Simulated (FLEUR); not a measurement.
# Collinear magnetic orders of FeS2 (Marcasite) with FLEUR

Does FeS2 (Marcasite) prefer parallel or opposed moments?

Calculated with FLEUR MaX-R8.1; PBE with U = 4.5 eV on Fe d; all-electron FLAPW, Dirac cores, scalar-relativistic bands.

The database entry behind the starting cell differs from later determinations by our own check (an axis about 0.6 % short against later determinations), so it need not match the best structure at ambient conditions.

## (1) Starting point

It takes space group Pnnm (No. 58, orthorhombic). Conventional cell: a = 4.440 Å, b = 5.390 Å, c = 3.370 Å, α = 90.00°, β = 90.00°, γ = 90.00°. Nearest to Fe lie 6 S at 2.21 to 2.24 Å. Nearest to S lie 3 Fe at 2.21 to 2.24 Å and 1 S at 2.25 Å. Farther neighbours and most contacts between anions are not listed.

As a file:

```xyz
6
Lattice="4.4400 0.0000 0.0000 0.0000 5.3900 0.0000 0.0000 0.0000 3.3700" Properties=species:S:1:pos:R:3 pbc="T T T"
Fe    0.0000    0.0000    0.0000
Fe    2.2200    2.6950    1.6850
S     0.9013    2.0212    0.0000
S     1.3187    4.7162    1.6850
S     3.5387    3.3687    0.0000
S     3.1213    0.6737    1.6850
```

## (2) Run 1 (ferro ++)

The parallel start comes first: it shows whether parallel moments hold. The U counters the self-interaction that shrinks the moments of a localised shell.

inpgen writes inp.xml from crystal.txt; cutoffs, mixing, functional, smearing and local orbitals are then set in the file. The k list default-1 (kpts.xml, not shown) is a Γ-centred 6×4×8 mesh; where the ranks do not divide the number of points, some are split in two of half the weight.

Contents of inp.xml:

```
<?xml version="1.0" encoding="UTF-8" standalone="no"?>
<fleurInput fleurInputVersion="0.39">
   <comment>
      FeS2
   </comment>
   <calculationSetup>
      <cutoffs Kmax="4.4" Gmax="13.2" GmaxXC="13.2" numbands="0"/>
      <scfLoop itmax="120" minDistance="0.0001" maxIterBroyd="15" imix="Anderson" alpha="0.05" precondParam="0.0" spinf="2.0" sdNocoIR="T"/>
      <coreElectrons ctail="T" frcor="F" kcrel="0" coretail_lmax="0"/>
      <xcFunctional name="pbe" relativisticCorrections="F"/>
      <magnetism jspins="2"/>
      <soc l_soc="F" theta="0.0" phi="0.0" spav="F"/>
      <expertModes spex="0" secvar="F"/>
      <geometryOptimization l_f="F" forcealpha="1.0" forcemix="BFGS" epsdisp="0.00001" epsforce="0.00001"/>
      <ldaU l_linMix="F" mixParam="0.05" spinf="1.0"/>
   </calculationSetup>
   <cell>
      <bzIntegration valenceElectrons="56.0" mode="hist" fermiSmearingEnergy="0.00183747">
         <kPointListSelection listName="default-1"/>
         <xi:include xmlns:xi="http://www.w3.org/2001/XInclude" href="kpts.xml"> </xi:include>
      </bzIntegration>
      <xi:include xmlns:xi="http://www.w3.org/2001/XInclude" href="sym.xml"> </xi:include>
      <bulkLattice scale="1.0">
         <bravaisMatrix>
            <row-1>    8.3903839932240007     0.0000000000000000     0.0000000000000000</row-1>
            <row-2>    0.0000000000000000    10.1856238115939988     0.0000000000000000</row-2>
            <row-3>    0.0000000000000000     0.0000000000000000     6.3683770399019997</row-3>
         </bravaisMatrix>
      </bulkLattice>
   </cell>
   <atomSpecies>
      <species name="Iron (Fe) 4.000" element="Fe" atomicNumber="26">
         <mtSphere radius="2.47" gridPoints="817" logIncrement="0.015"/>
         <atomicCutoffs lmax="10" lnonsphr="8"/>
         <electronConfig flipSpins="F">
            <coreConfig>(1s1/2) (2s1/2) (2p1/2) (2p3/2)</coreConfig>
            <valenceConfig>(3s1/2) (3p1/2) (3p3/2) (4s1/2) (3d3/2) (3d5/2)</valenceConfig>
            <stateOccupation state="(3d3/2)" spinUp="2.0" spinDown="0.4"/>
            <stateOccupation state="(3d5/2)" spinUp="3.0" spinDown="0.6"/>
         </electronConfig>
         <energyParameters s="4" p="4" d="3" f="4"/>
         <ldaU l="2" U="4.5" J="0.0" l_amf="F"/>
         <lo type="SCLO" l="0" n="3" eDeriv="0"/>
         <lo type="SCLO" l="1" n="3" eDeriv="0"/>
      </species>
      <species name="Sulfur (S)" element="S" atomicNumber="16">
         <mtSphere radius="1.61" gridPoints="533" logIncrement="0.021"/>
         <atomicCutoffs lmax="6" lnonsphr="4"/>
         <electronConfig flipSpins="F">
            <coreConfig>(1s1/2) (2s1/2) (2p1/2) (2p3/2)</coreConfig>
            <valenceConfig>(3s1/2) (3p1/2) (3p3/2)</valenceConfig>
            <stateOccupation state="(3p1/2)" spinUp="0.666667" spinDown="0.666667"/>
            <stateOccupation state="(3p3/2)" spinUp="1.333333" spinDown="1.333333"/>
         </electronConfig>
         <energyParameters s="3" p="3" d="3" f="4"/>
      </species>
   </atomSpecies>
   <atomGroups>
      <atomGroup species="Iron (Fe) 4.000">
         <relPos label="                   1">.0000000000 .0000000000 .0000000000</relPos>
         <relPos label="                   2">1.000/2.000 1.000/2.000 1.000/2.000</relPos>
         <force calculate="T" relaxXYZ="TTT"/>
      </atomGroup>
      <atomGroup species="Sulfur (S)">
         <relPos label="                   3">.2030000000 3.000/8.000 .0000000000</relPos>
         <relPos label="                   4">.2970000000 -1.000/8.000 1.000/2.000</relPos>
         <relPos label="                   5">-.2030000000 -3.000/8.000 .0000000000</relPos>
         <relPos label="                   6">-.2970000000 1.000/8.000 1.000/2.000</relPos>
         <force calculate="T" relaxXYZ="TTT"/>
      </atomGroup>
   </atomGroups>
   <output dos="F" band="F" slice="F">
      <bandDOS minEnergy="-.5*Htr" maxEnergy="0.5*Htr" sigma="0.015" storeEVData="T"/>
      <plotting iplot="0" polar="F">
         <plot TwoD="T" vec1="  1.0  0.0  0.0" vec2="  0.0  1.0  0.0" vec3="  0.0  0.0  1.0" zero="  0.0  0.0  0.0" file="plot"/>
      </plotting>
      <moessbauerParams electricFieldGradient="F" isomerShift="F" coreHyperfine="F" valenceHyperfine="F"/>
   </output>
</fleurInput>
```

Contents of crystal.txt:

```
FeS2
&input film=F cartesian=F /
4.44000000000  0.00000000000  0.00000000000
0.00000000000  5.39000000000  0.00000000000
0.00000000000  0.00000000000  3.37000000000
1.8897261246
1.0 1.0 1.0

6
26 0.00000000000  0.00000000000  0.00000000000 : 4.000
26 0.50000000000  0.50000000000  0.50000000000 : 4.000
16 0.20300000000  0.37500000000  0.00000000000
16 0.29700000000  0.87500000000  0.50000000000
16 0.79700000000  0.62500000000  0.00000000000
16 0.70300000000  0.12500000000  0.50000000000

&kpt div1=6 div2=4 div3=8 gamma=T /
```

On the command line:

```console
$ OMP_NUM_THREADS=1 inpgen -f crystal.txt > inpgen.log  # inp.xml is then edited as shown
$ OMP_NUM_THREADS=1 mpirun -n 4 fleur_MPI > fleur.log
```

The log of the run:

```text
Welcome to FLEUR        (www.flapw.de)
      MaX-Release 8.1          (www.max-centre.eu)

 ========== k-point set info ==========
 Selected k-point list: default-1
 k-point list type: mesh
 6 x 4 x 8
 Number of k points: 60

 ------------Calculation Setup---------------------------
 Number of MPI-tasks      :            4
 Number of PE/node        :            4
 Number of OMP-threads    :            1
 k-points in parallel     :            4
 pe's per k-point         :            1
 No of k-point loops      :           15
 Eigenvalue solver        :       lapack
 Number of basis functions:          830
 Approximate size of matrices (H+S) per k-point:         0.010 GB
 --------------------------------------------------------
 no density matrix found ... skipping LDA+U
 Reset of history
 Iteration:     1   Distance:      32.64920889 me/bohr^3
 Iteration:     2   Distance:      26.10183513 me/bohr^3
 Iteration:     3   Distance:      24.21157423 me/bohr^3
 Iteration:     4   Distance:      15.97784457 me/bohr^3
 Iteration:     5   Distance:       8.68389810 me/bohr^3
 Iteration:     6   Distance:       3.84759878 me/bohr^3
 Iteration:     7   Distance:       3.51862222 me/bohr^3
 Iteration:     8   Distance:       2.10686118 me/bohr^3
 Iteration:     9   Distance:       2.26690299 me/bohr^3
 Iteration:    10   Distance:       0.69082420 me/bohr^3
[... 21 iterations left out ...]
 Iteration:    32   Distance:       0.00187824 me/bohr^3
 Iteration:    33   Distance:       0.00112945 me/bohr^3
 Iteration:    34   Distance:       0.00095197 me/bohr^3
 Iteration:    35   Distance:       0.00076691 me/bohr^3
 Iteration:    36   Distance:       0.00077741 me/bohr^3
 Iteration:    37   Distance:       0.00055598 me/bohr^3
 Iteration:    38   Distance:       0.00031413 me/bohr^3
 Iteration:    39   Distance:       0.00022860 me/bohr^3
 Iteration:    40   Distance:       0.00013449 me/bohr^3
 Iteration:    41   Distance:       0.00005730 me/bohr^3

 ********************************************************************
 Run finished successfully
 Stop message:
   all done
 ********************************************************************

--- out.xml (last complete iteration) ---
<iteration numberForCurrentRun="   41" overallNumber="   41">
         [... left out ...]
         <bandgap value="0.0087312063" units="eV"/>
         <sumValenceSingleParticleEnergies value="-23.3755021595" units="Htr"/>
         <FermiEnergy value="0.3974988046" units="Htr"/>
         <valenceDensity>
            <mtCharges spin="1">
               <mtCharge atomType="1" total="9.0213001" s="1.2452859" p="3.3662772" d="4.3477559" f="0.0472361"/>
               <mtCharge atomType="2" total="1.2308020" s="0.4911385" p="0.7130700" d="0.0250126" f="0.0013856"/>
            </mtCharges>
            <mtCharges spin="2">
               <mtCharge atomType="1" total="6.8524080" s="1.2255399" p="3.3476057" d="2.2156843" f="0.0473400"/>
               <mtCharge atomType="2" total="1.2771350" s="0.4768363" p="0.7760920" d="0.0230299" f="0.0010390"/>
            </mtCharges>
            <spinDependentCharge spin="1" total="29.9955842" interstitial="7.0297760" mtSpheres="22.9658082"/>
            <spinDependentCharge spin="2" total="26.0044158" interstitial="7.1910598" mtSpheres="18.8133560"/>
            <totalCharge value="56.0000000000"/>
         </valenceDensity>
         [... left out ...]
         <allElectronCharges>
            <spinDependentCharge spin="1" total="59.9955842" interstitial="7.0364722" mtSpheres="52.9591120"/>
            <spinDependentCharge spin="2" total="56.0044158" interstitial="7.1977731" mtSpheres="48.8066427"/>
            <totalCharge value="115.9999999702"/>
         </allElectronCharges>
         <magneticMomentsInMTSpheres units="muBohr">
            <globalMagMoment atomType="1" vec="0.00000   0.00000   2.16889"/>
            <localMagMoment atomType="1" vec="0.00000   0.00000   2.16889"/>
            <globalMagMoment atomType="2" vec="0.00000   0.00000  -0.04633"/>
            <localMagMoment atomType="2" vec="0.00000   0.00000  -0.04633"/>
         </magneticMomentsInMTSpheres>
         <moessbauerParams unitsHFF="kG" unitsIS="e/bohr^3" unitsEFG="Htr/bohr^2">
         </moessbauerParams>
         <totalEnergy value="    -4142.1829841587" units="Htr">
            <sumOfEigenvalues value="    -2352.0477562674">
               <coreElectrons value="-2328.6722541079"/>
               <valenceElectrons value="-23.3755021595"/>
            </sumOfEigenvalues>
            <densityCoulombPotentialIntegral value="-6258.3869101918"/>
            <densityEffectivePotentialIntegral value="-6536.7286055708"/>
            <chargeDenXCDenIntegral value="-214.8406945197"/>
            <FockExchangeEnergyValence value="0.0000000000"/>
            <FockExchangeEnergyCore value="0.0000000000"/>
            <atomTypeDependentContributions atomType="1">
               <electronNucleiInteractionDifferentMTs value="3052.6106261881"/>
               <MadelungTerm value="-9.6766439100"/>
            </atomTypeDependentContributions>
            <atomTypeDependentContributions atomType="2">
               <electronNucleiInteractionDifferentMTs value="1855.3609332517"/>
               <MadelungTerm value="-66.0454384879"/>
            </atomTypeDependentContributions>
            <dftUCorrection value="-0.8639579912"/>
            <tkbTimesEntropy value="0.0005157703"/>
            <freeEnergy value="-4142.1834999291"/>
            <extrapolationTo0K value="-4142.1832420439"/>
         </totalEnergy>
         <ldaUDensityMatrix>
            <densityMatrixFor spin="1" atomType="1" uIndex="1" l="2" U="4.50000000" J="0.00000000">
               (+0.84070,+0.00000) (+0.00000,+0.00000) (-0.03956,+0.04358) (+0.00000,+0.00000) (-0.01423,+0.04922)
               (+0.00000,+0.00000) (+0.89093,+0.00000) (+0.00000,+0.00000) (-0.00129,+0.00644) (+0.00000,+0.00000)
               (-0.03956,-0.04358) (+0.00000,+0.00000) (+0.88450,+0.00000) (+0.00000,+0.00000) (-0.03956,+0.04358)
               (+0.00000,+0.00000) (-0.00129,-0.00644) (+0.00000,+0.00000) (+0.89093,+0.00000) (+0.00000,+0.00000)
               (-0.01423,-0.04922) (+0.00000,+0.00000) (-0.03956,-0.04358) (+0.00000,+0.00000) (+0.84070,+0.00000)
            </densityMatrixFor>
            <densityMatrixFor spin="2" atomType="1" uIndex="1" l="2" U="4.50000000" J="0.00000000">
               (+0.48655,+0.00000) (+0.00000,+0.00000) (-0.01131,-0.09605) (+0.00000,+0.00000) (+0.12318,+0.24139)
               (+0.00000,+0.00000) (+0.55878,+0.00000) (+0.00000,+0.00000) (+0.19331,-0.15676) (+0.00000,+0.00000)
               (-0.01131,+0.09605) (+0.00000,+0.00000) (+0.12503,+0.00000) (+0.00000,+0.00000) (-0.01131,-0.09605)
               (+0.00000,+0.00000) (+0.19331,+0.15676) (+0.00000,+0.00000) (+0.55878,+0.00000) (+0.00000,+0.00000)
               (+0.12318,-0.24139) (+0.00000,+0.00000) (-0.01131,+0.09605) (+0.00000,+0.00000) (+0.48655,+0.00000)
            </densityMatrixFor>
         </ldaUDensityMatrix>
         <ldaUDensityMatrixConvergence>
            <distance spin="1" distance="0.000002"/>
            <distance spin="2" distance="0.000004"/>
         </ldaUDensityMatrixConvergence>
         <densityConvergence units="me/bohr^3">
            <chargeDensity spin="1" distance="0.0000342349"/>
            <chargeDensity spin="2" distance="0.0000424289"/>
            <overallChargeDensity distance="0.0000572993"/>
            <spinDensity distance="0.0000515876"/>
         </densityConvergence>
      </iteration>
```

Elapsed: 6.3 min, on 4 MPI ranks of Arm Neoverse V1, shared host; peak memory 0.4 GiB.

Spin moment in the muffin-tin sphere by atom:

| atom | spin moment in the muffin-tin sphere (μB) |
| --- | --- |
| Fe1 | 2.17 |
| Fe2 | 2.17 |
| S3 | -0.05 |
| S4 | -0.05 |
| S5 | -0.05 |
| S6 | -0.05 |

Numbers from this step:

```
free energy                                                       : -112714.5551 eV
program's band gap on this mesh (in a metal only a level spacing) : 0.008731 eV
magnetization                                                     : 3.991 μB
final state                                                       : ferromagnetic
```

After 41 cycles the largest moment stands at 2.17 μB.

(Part 1 of 3 ends here.)

[Logs and program files are shortened in this print: banners, set-up blocks, solver, clock and traceback lines can be left out without a mark of their own.]

[Logs are printed without paths, hosts, clocks, repeated set-up lines and the standing remarks that a program may print on its own settings, such as how far it seeks lower states.]

[Hosts, paths, dates, database ids (printed as entryN), source tags and the programs' standing remarks are cut or masked in the printed files.]

[Where a cell is said to come from a database of computed structures, the database is the Materials Project.]
